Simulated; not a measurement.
# V_S in MgSc2S4 (Fd-3m), charge 0, part 2 of 2

How does the lattice of MgSc2S4 (Fd-3m) respond to V_S at charge 0, and which states lie at the filling edge? The model is a cell of 56 host atoms with 1 S taken out.

Plane-wave PAW DFT, PBEsol; relaxation and single points of a defect supercell.

So far: Starting point; Geometry, PBEsol.

## (3) Levels and charges at this geometry

Level of this step: plane-wave PAW DFT, PBEsol; single point of a neutral defect supercell on the structure relaxed with PBEsol.

The relaxed structure is kept and the sampling changed to a 2×2×2 shifted mesh. This run also reports how far each state near the gap is spread, and the spin density at the nuclei.

The sampling is now a 2×2×2 shifted mesh.

q0_M2.point/input.yaml reads:

```yaml
crystal:
  checkpoint: "../q0_M2.relax.run"
  host: checkpoint
basis:
  ecutwfc: 420
  xc_grid: 2
hamiltonian:
  xc: pbesol
kpoints:
  mp_grid: { grid: [2, 2, 2], shift: [0.5, 0.5, 0.5] }
magnetization:
  spin_polarized: true
  initial_magnetization: 2
  spin_locking: { lock_magnetization: hard }
scf:
  occupations: { method: fermi_dirac, width: 0.01 }
  max_iter: 60
output:
  forces: true
  eigenvalues: true
  charged_corrections:
    epsilon: 6.61
    static_epsilon: 15.67
    defect_position: [0.383083, 0.616917, 0.616917]
  eigenstates: { localisation: true }
  populations: true
  efg: {}
  band_densities: [{ bands: [v1, v1] }, { bands: [c1, c1] }]
  write_density: true
  write_potential: true
  volumetric_format: npy
checkpoint:
  read: "../q0_M2.relax.run"
  write: "../q0_M2.point.run"
  compress: false
  write_wavefunctions: false
  write_every: 100000
```

Command:

```console
$ dft run input.yaml --threads 4 --pin off --max-ram 7536MiB --backend cpu --events-out ev --progress --plain --runs-dir out
```

Numbers of over 12 decimals in the logs are rounded to 6 here.

What it wrote:

```text
[...]
crystal.checkpoint: the structure is that of <dir>, a `relax` run, at its step 6: its result, under pbesol at a charge of 0 e; 55 atoms read, 0 with a starting moment; crystal.structure_sha256 for this input is
[...]
Crystal: 55 atoms, lattice volume = 1184.527 Å³
Basis set: ecut = 420 eV, 23031 PW (Γ), exchange–correlation on 144×144×144 points (8 copies of the dense FFT grid, shifted against one another)
Bands: 277, of which v1, the nominal top of the filled ones, is band 221 counted from 1 (220 counted from 0)
Symmetry: 1 space group operations
[...]
k-points: 4 of 8 (time reversal used)
[...]
Stability of the state it starts from, as read at its close in the collinear treatment: not read negative (Ritz values of 1 − χ₀K, real part plus size of imaginary part, from 1.1 to 1.3, by its mixing steps under no symmetry); [...]
Starting moments: Σ|m| = 2 μB on 55 of 55 sites; this step starts from the density that it was given
[...]
iter 1 solved again at ethr=1.69e-6 eV; its pass at ethr=3.10e-3 eV (dr2=7.47e-3 eV) is discarded
[...]
SCF iter   8: F=-76607.877637 eV  HF=-76607.877637 eV  |F-HF|=2.09e-8  |Δ(HF+E_count)|=   3.64e-8  Δρ=6.69e-7 (↑6.69e-7 ↓4.91e-7)  dr2=3.29e-8  dr2_m=2.97e-10  M=2.000 μB ∫|m|=2.081 μB  ethr=1.95e-11  ⟨swp⟩=7.4  Hψ=11965  notcnv=0
SCF 1 converged in 8 iterations: F = -76607.877637 eV  dr2 = 3.29e-8
[...]
SCF converged after 8 iterations
[...]
Magnetization: 2.0000 μB (222.0000 up, 220.0000 down)
Absolute magnetization: 2.0821 μB (∫|ρ↑−ρ↓|, with the PAW one-centre terms)
[...]
Per-site moments (μB) at R_I (Å): [(0.00756767, 1.003591), (0.00771293, 0.998508), (0.00776305, 0.999157), [... 52 left out ...]
Free energy (F): -76607.877637 eV
[...]
Internal energy: -76607.876886 eV  (E = F + TS)
E sigma→0 (E₀):  -76607.877261 eV
Entropy (-TS):   -0.000751 eV (-0.014 meV/atom)
Fermi energy:    7.627594 (↑ 7.668344, ↓ 6.607000) eV
[...]
--- Forces (eV/Å), atoms counted from 1 ---
  atom   1  Mg     0.00265171     0.00058059     0.00106184
  atom   2  Mg     0.01876276     0.00342227     0.00374873
  [... 3 atoms left out ...]
  atom   6  Mg     0.00244842    -0.00565875    -0.00588249
  [... 5 atoms left out ...]
  atom  12  Sc    -0.00078183    -0.00622976    -0.00801150
  atom  13  Sc     0.04598956     0.04976957     0.01078245
  [... 4 atoms left out ...]
  atom  18  Sc     0.04358937     0.00912295     0.04163024
  [... 9 atoms left out ...]
  atom  28  S     -0.00606407    -0.03309262    -0.00683102
  atom  29  S     -0.00470565    -0.00732210    -0.03268671
  [... 9 atoms left out ...]
  atom  39  S     -0.00225039     0.01779417    -0.00530463
  atom  40  S      0.00705858    -0.02189380    -0.02332095
  [... 3 atoms left out ...]
  atom  44  S     -0.03399392     0.00396089    -0.00068247
  [... 9 atoms left out ...]
  atom  54  S     -0.00305769    -0.00544568     0.01789369
  [... 1 atom left out ...]
  max |Σ_I F_I| component: 2.19e-5 eV/Å
--- PAW observables at the nuclei: V_zz in 10²¹ V/m², potentials from the cell's mean, atoms counted from 1 ---
  [... 10 lines on atoms farther from the defect left out ...]
  atom   6  Mg V_zz =    +1.758549   η = 0.0060   by run symmetry: allowed
            electrostatic potential = -1099.970697 V   contact ρ = 7764.097627 e/Å³   contact ρ_s (e/Å³): all electrons +1.522960, valence +1.503355
  [... 10 lines on atoms farther from the defect left out ...]
  atom  12  Sc V_zz =    +3.798060   η = 0.0003   by run symmetry: allowed
[...]
atom  13  Sc V_zz =    +3.733909   η = 0.0096   by run symmetry: allowed
[...]
atom  18  Sc V_zz =    +3.745759   η = 0.0085   by run symmetry: allowed
[...]
atom  28  S  V_zz =    +1.618962   η = 0.6323   by run symmetry: allowed
[...]
atom  29  S  V_zz =    +1.620487   η = 0.6352   by run symmetry: allowed
[...]
atom  39  S  V_zz =    +2.096256   η = 0.1232   by run symmetry: allowed
[...]
atom  40  S  V_zz =    +2.072837   η = 0.1800   by run symmetry: allowed
[...]
atom  44  S  V_zz =    +1.655353   η = 0.5894   by run symmetry: allowed
[...]
atom  54  S  V_zz =    +2.094044   η = 0.1237   by run symmetry: allowed
[...]
--- Band table (eV; the first three rows and the last of 8) ---
[...]
[... further k-points left out ...]
--- Löwdin populations: 55 sites ---
  site symbol       q [e]    m [muB]
     0     Mg      8.5699     0.0168
     1     Mg      8.5717     0.0170
  [... 3 atoms left out ...]
     5     Mg      8.6891     0.1909
  [... 5 atoms left out ...]
    11     Sc     10.2403     0.2101
    12     Sc     10.2417     0.2044
  [... 4 atoms left out ...]
    17     Sc     10.2415     0.2051
  [... 9 atoms left out ...]
    27      S      6.7077    -0.0015
    28      S      6.7077    -0.0015
  [... 9 atoms left out ...]
    38      S      6.7098    -0.0006
    39      S      6.7098    -0.0006
  [... 3 atoms left out ...]
    43      S      6.7044    -0.0016
  [... 9 atoms left out ...]
    53      S      6.7098    -0.0006
  [... 1 atom left out ...]
  spilling = 0.005354 (of n_electrons = 442.000000)
--- Band densities, each state counted as filled ---
  window                                       electrons  max residual (eV)  cut levels
  bands: [v1, v1]                    1.000000 + 1.000000             3.2e-4           0
  bands: [c1, c1]                    1.000000 + 1.000000             2.4e-4           0
```

Run time: 3.2 min. Hardware: 4 threads of Arm Neoverse V2, shared host; peak memory 6.1 GiB.

Under PBEsol at a 2×2×2 shifted mesh the largest force component on this structure is 0.05 eV/Å.

States next to the filling edge at the first k-point, on the run's own zero (eigenstates.tsv). The participation number counts the atoms that a state is spread over, of 55; bands count from 0.

| spin | band | energy (eV) | occupation | participation | largest share on | share |
| --- | --- | --- | --- | --- | --- | --- |
| down | 214 | 5.056 | 1.00 | 26.8 | S37 | 0.06 |
| down | 215 | 5.216 | 1.00 | 34.5 | S34 | 0.05 |
| down | 216 | 5.281 | 1.00 | 26.0 | S30 | 0.09 |
| down | 217 | 5.333 | 1.00 | 29.0 | S28 | 0.07 |
| down | 218 | 5.564 | 1.00 | 32.9 | S31 | 0.06 |
| down | 219 | 5.576 | 1.00 | 30.4 | S31 | 0.06 |
| down | 220 | 7.646 | 0.00 | 32.8 | Mg6 | 0.06 |
| down | 221 | 7.740 | 0.00 | 29.3 | Sc14 | 0.07 |
| down | 222 | 7.760 | 0.00 | 28.9 | Sc20 | 0.06 |
| down | 223 | 7.883 | 0.00 | 29.6 | Mg6 | 0.07 |
| down | 224 | 7.944 | 0.00 | 30.5 | Sc18 | 0.05 |
| up | 216 | 5.270 | 1.00 | 25.9 | S30 | 0.09 |
| up | 217 | 5.326 | 1.00 | 28.9 | S28 | 0.07 |
| up | 218 | 5.553 | 1.00 | 32.8 | S31 | 0.06 |
| up | 219 | 5.569 | 1.00 | 30.0 | S31 | 0.06 |
| up | 220 | 7.074 | 1.00 | 9.1 | Mg6 | 0.24 |
| up | 221 | 7.619 | 0.99 | 36.4 | Sc12 | 0.05 |
| up | 222 | 7.721 | 0.01 | 28.6 | Sc16 | 0.06 |
| up | 223 | 7.732 | 0.00 | 29.2 | Sc13 | 0.06 |
| up | 224 | 7.887 | 0.00 | 29.1 | Sc16 | 0.06 |
| up | 225 | 7.896 | 0.00 | 31.0 | Sc23 | 0.05 |
| up | 226 | 7.932 | 0.00 | 30.1 | Sc14 | 0.06 |

Under PBEsol at the first k-point of a 2×2×2 shifted mesh, the highest filled state is spin up, spread over 36 of 55 atoms, and the lowest empty one, 0.03 eV above it, is spin down, spread over 33 of 55 atoms.

Valence electrons by atom (Löwdin), nearest atoms first, with the excess over far atoms of the same element, which can also hold differences between inequivalent host sites (the log counts sites from 0):

| atom | distance from the centre (Å) | electrons | excess |
| --- | --- | --- | --- |
| Mg6 | 2.36 | 8.689 | 0.118 |
| Sc12 | 2.76 | 10.240 | 0.048 |
| Sc13 | 2.77 | 10.242 | 0.049 |
| Sc18 | 2.77 | 10.241 | 0.049 |
| S40 | 3.42 | 6.710 | 0.007 |
| S54 | 3.42 | 6.710 | 0.007 |
| S39 | 3.42 | 6.710 | 0.007 |
| S28 | 3.71 | 6.708 | 0.005 |

The largest moments in the atoms' spheres: Sc12 0.08, Sc18 0.07, Sc13 0.07, Mg6 0.04, Sc17 0.04, Sc14 0.04 μB.

Contact couplings A = (2/3) μ0 ge μB gN μN ρs / (2S h), for each element's most abundant magnetic isotope:

| atom | isotope | distance from the centre (Å) | contact spin density (e/Å³) | A (MHz) |
| --- | --- | --- | --- | --- |
| Mg6 | 25Mg | 2.36 | 1.52 | -30.9 |
| Sc12 | 45Sc | 2.76 | 0.0988 | 8.0 |
| Sc18 | 45Sc | 2.77 | 0.0907 | 7.3 |
| Mg3 | 25Mg | 4.40 | 0.359 | -7.3 |
| Mg4 | 25Mg | 4.40 | 0.359 | -7.3 |
| Mg2 | 25Mg | 4.40 | 0.357 | -7.2 |
| Sc13 | 45Sc | 2.77 | 0.0893 | 7.2 |
| Mg1 | 25Mg | 7.04 | 0.345 | -7.0 |
| Mg8 | 25Mg | 5.63 | 0.343 | -7.0 |
| Mg7 | 25Mg | 5.63 | 0.343 | -7.0 |

Spin density in the ac plane at fractional y = 0.617, through the centre, with atoms of Sc and S within 0.45 Å of it.

Values in units of 1e-2 e/Å³, 13 rows by 16 columns, each cell a mean:
```
0.3 0.2 0.0 0.1 0.0 0.0 0.1 0.1 0.2 0.2 0.0 0.1 0.4 0.6 0.8 0.5
0.1 0.1 0.3 0.1 0.1 0.2 0.1 0.1 0.0 0.2 0.0 0.2 0.3 1.4 2.3 0.5
0.1 0.1 0.1 0.2 0.7 1.0 0.8 0.4 0.1 0.0 0.0 0.0 0.1 0.3 0.5 0.4
0.0 0.0 0.2 0.9 2.1 2.6 2.2 1.6 1.0 0.5 0.4 0.1 0.1 0.0 0.0 0.1
0.1 0.1 0.3 1.1 2.4 3.3 3.2 2.8 2.7 2.4 3.9 2.9 0.1 0.0 0.1 0.2
0.1 0.1 0.2 0.7 1.7 2.7 3.1 2.6 2.0 1.4 1.7 1.0 0.2 0.0 0.1 0.2
0.1 0.1 0.0 0.2 1.0 2.3 2.7 1.5 0.5 0.0 0.2 0.1 0.0 0.0 0.0 0.1
0.1 0.3 0.0 0.0 0.4 1.7 2.8 0.5 0.0 0.0 0.0 0.0 0.0 0.0 0.0 0.0
0.0 0.0 0.0 0.0 0.2 2.6 3.9 0.5 0.2 0.0 0.3 0.2 0.1 0.0 0.0 0.0
0.2 0.3 0.1 0.0 0.1 0.8 1.2 0.2 0.1 0.0 0.1 0.2 0.1 0.1 0.0 0.0
0.3 0.9 0.8 0.2 0.0 0.0 0.1 0.1 0.0 0.0 0.0 0.1 0.1 0.2 0.0 0.1
0.2 2.0 1.8 0.3 0.0 0.0 0.1 0.1 0.0 0.0 0.0 0.0 0.0 0.0 0.0 0.0
0.3 0.5 0.3 0.3 0.1 0.1 0.2 0.2 0.1 0.1 0.0 0.0 0.1 0.1 0.0 0.1
```
Columns run along a (10.6 Å), rows up along c (10.6 Å). Atoms in or near the plane, at fractional coordinates: Sc at (0.12, 0.12), Sc at (0.64, 0.63), Sc at (0.37, 0.36), Sc at (0.88, 0.88), S at (0.88, 0.12), S at (0.37, 0.12), S at (0.88, 0.63), S at (0.12, 0.88), S at (0.61, 0.39), S at (0.14, 0.37), S at (0.63, 0.86).

Electrostatic potential energy in the ac plane at fractional y = 0.617, through the centre, with atoms of Sc and S within 0.45 Å of it. With pseudopotentials it is smooth inside the atoms' cores, unlike the true potential.

Values in eV, 13 rows by 16 columns, each cell a mean:
```
  6  -9 -11   7  11  11  10   8   7   1  -3   7   5 -10 -15   1
 -1 -27 -28  -1  10  10  10  10   6 -23 -28  -9  -1 -34 -40 -10
  8  -3  -5   6   8   9  10  11   9  -6 -14   2   5  -8 -12   2
 11  11  10   8   7   9  10  10   8   1  -6   2   7  -1  -4   7
 10  11  10   9   9  10  11  10   4 -23 -40 -19   1 -26 -28  -4
  8   9  10  11  10  10  10  10   6 -11 -25  -8   5  -9 -13   3
  7   7   8  10   9   6   6   8   8   1   0   7  10  10   9   7
  7 -13 -22  -3   2 -19 -23  -1  -2 -26 -25   3  11  11  10   9
  8 -18 -26  -7  -1 -33 -37  -7   2 -19 -17   5   9  10  11  11
  9   4   1   7   6  -2  -4   5  10   9   8   8   8   9  10  11
  3 -18 -22   0   4 -14 -15   5  11  11  10   9   7  -8 -15   2
 -2 -34 -39  -6   0 -26 -27   0   9  10  11  11   6 -24 -27  -9
  6  -3  -4   5   9   2   1   6   7   9  10  11   9   0  -5   6
```
Columns run along a (10.6 Å; values clipped at the 3rd and 97th percentile), rows up along c (10.6 Å). Atoms in or near the plane, at fractional coordinates: Sc at (0.12, 0.12), Sc at (0.64, 0.63), Sc at (0.37, 0.36), Sc at (0.88, 0.88), S at (0.88, 0.12), S at (0.37, 0.12), S at (0.88, 0.63), S at (0.12, 0.88), S at (0.61, 0.39), S at (0.14, 0.37), S at (0.63, 0.86).

Valence density in the ac plane at fractional y = 0.617, through the centre, with atoms of Sc and S within 0.45 Å of it. It is the smooth field of the valence electrons, not physical close to the nuclei.

Ten steps, logarithmic in the rise over the least value, from '_' (0.0 e/Å³) to '@' (7.0 e/Å³), each cell a mean:
```
::--==++++==::....__............::--------::....::======::::
--==++++**++==::..__________..::--++++++++==--::++##%%##++--
==++++====++==::..__________..::==++++++**++==--**@@@@@@##==
--++++++++++==::..__________..::==++++++**++==--**%%@@%%**--
::--==++++==--::..____________..--++++++++==--::--++**++--::
....::::--::::..______________..::--======--::::::------::..
..____......____________________..::======::::::--==++==--::
..______________________________..==##%%##++--==++++++++++--
::____________________________..::**@@@@@@##====++++==++++==
::____________________________..::**%%@@@@**--==++**++**++--
..____________________________....--++**++--::::--==++++==::
..............______________....::--------::....::::::::::..
..::----==--::........::......::--++++++==::..______........
::--++++++++==--::--++**++--::--++++++++++--::____________..
::==++++++**++==--**%%@@%%**--==++++--++++==::..__________..
::==++++++**++====##@@@@@@**====++++++++++--::..____________
..--==++++++==--::++##%%##==::::--==++====::..______________
..::--====----::::--======::......::::::::..................
....--====--::::::--======--::..____________..::::--==----::
::--**%%%%**--::==++++**++==::..____________..--==++++++++--
--++%%@@@@%%++--==**++==++++--..____________..--++++==++**==
--++%%@@@@##==--==++++++**++--..____________..--++++++++++==
::--++****==::::--==++++++==::..____________..::==++++++++--
::::------::::....::------::....................::--====--::
```
Columns run along a (10.6 Å), rows up along c (10.6 Å). Atoms in or near the plane, at fractional coordinates: Sc at (0.12, 0.12), Sc at (0.64, 0.63), Sc at (0.37, 0.36), Sc at (0.88, 0.88), S at (0.88, 0.12), S at (0.37, 0.12), S at (0.88, 0.63), S at (0.12, 0.88), S at (0.61, 0.39), S at (0.14, 0.37), S at (0.63, 0.86).

From the caveats of place-levels on the PBEsol run of this state at a 2×2×2 shifted mesh, each cut to its opening words:

- charge 0 (2 μB): its displacements don't fall off away from the defect: farther atoms stand 0.01 Å off the host's places

## (4) What came out

- charge: 0
- total moment: 2.00 μB, locked in the input
- energy over the lowest state of this charge, uncorrected: 0.25 eV
- energy gained in the first finished relaxation of this state as set up: 0.86 eV, from the randomly displaced start
- largest displacement from the ideal sites: 0.21 Å
- atoms nearest to the centre: Mg 2.36, Sc 2.76, Sc 2.77, Sc 2.77, S 3.42, S 3.42, S 3.42 Å
- highest filled state at the first k-point: spin up, spread over 36 of 55 atoms
- lowest empty state at the first k-point: 0.03 eV above it, spin down, spread over 33 of 55 atoms

At charge 0 the cell relaxes by 0.86 eV from its start (a figure that depends in part on that start) in its first finished relaxation; after the last one (PBEsol) atoms stand up to 0.21 Å from the ideal sites; at the first k-point the highest filled state is spread over 36 of 55 atoms and the lowest empty one lies 0.03 eV above it. place-levels (PBEsol) holds charge 0 at 0 μB (lowest) and 2 μB (0.23 eV over the lowest), and puts (+1/0) at 1.52 eV (no change of the lowest state) and (0/−1) at 1.47 eV (with band filling) (no change of the lowest state) above the valence top, with a gap of 1.46 eV. Another run of this charge, with another spin or start, lies 0.25 eV lower under PBEsol at a 2×2×2 shifted mesh, so this is not the ground state. The energy fell by 0.865 eV from the randomly displaced start; against the sites as typed, Sc13 ends farthest off, by 0.21 Å, once the mean shift is taken out. Under PBEsol the spin or a carrier reads as spread out; as far as it is, those hyperfine couplings shrink as the cell grows and aren't those of a centre alone. Keep in mind: PBEsol makes the gap too small and tends to spread out bound carriers.

[Logs are printed without paths, hosts, clocks, repeated set-up lines and the standing remarks that a program may print on its own settings, such as how far it seeks lower states.]

[Hosts, paths, dates, database ids (printed as entryN), source tags and the programs' standing remarks are cut or masked in the printed files.]

[A defect's name tells the site on which it was built; relaxed atoms can leave that site.]

[For some hosts the program warned that the k-mesh of the response run may be too coarse for force constants and the static dielectric constant; such warnings are not shown here.]
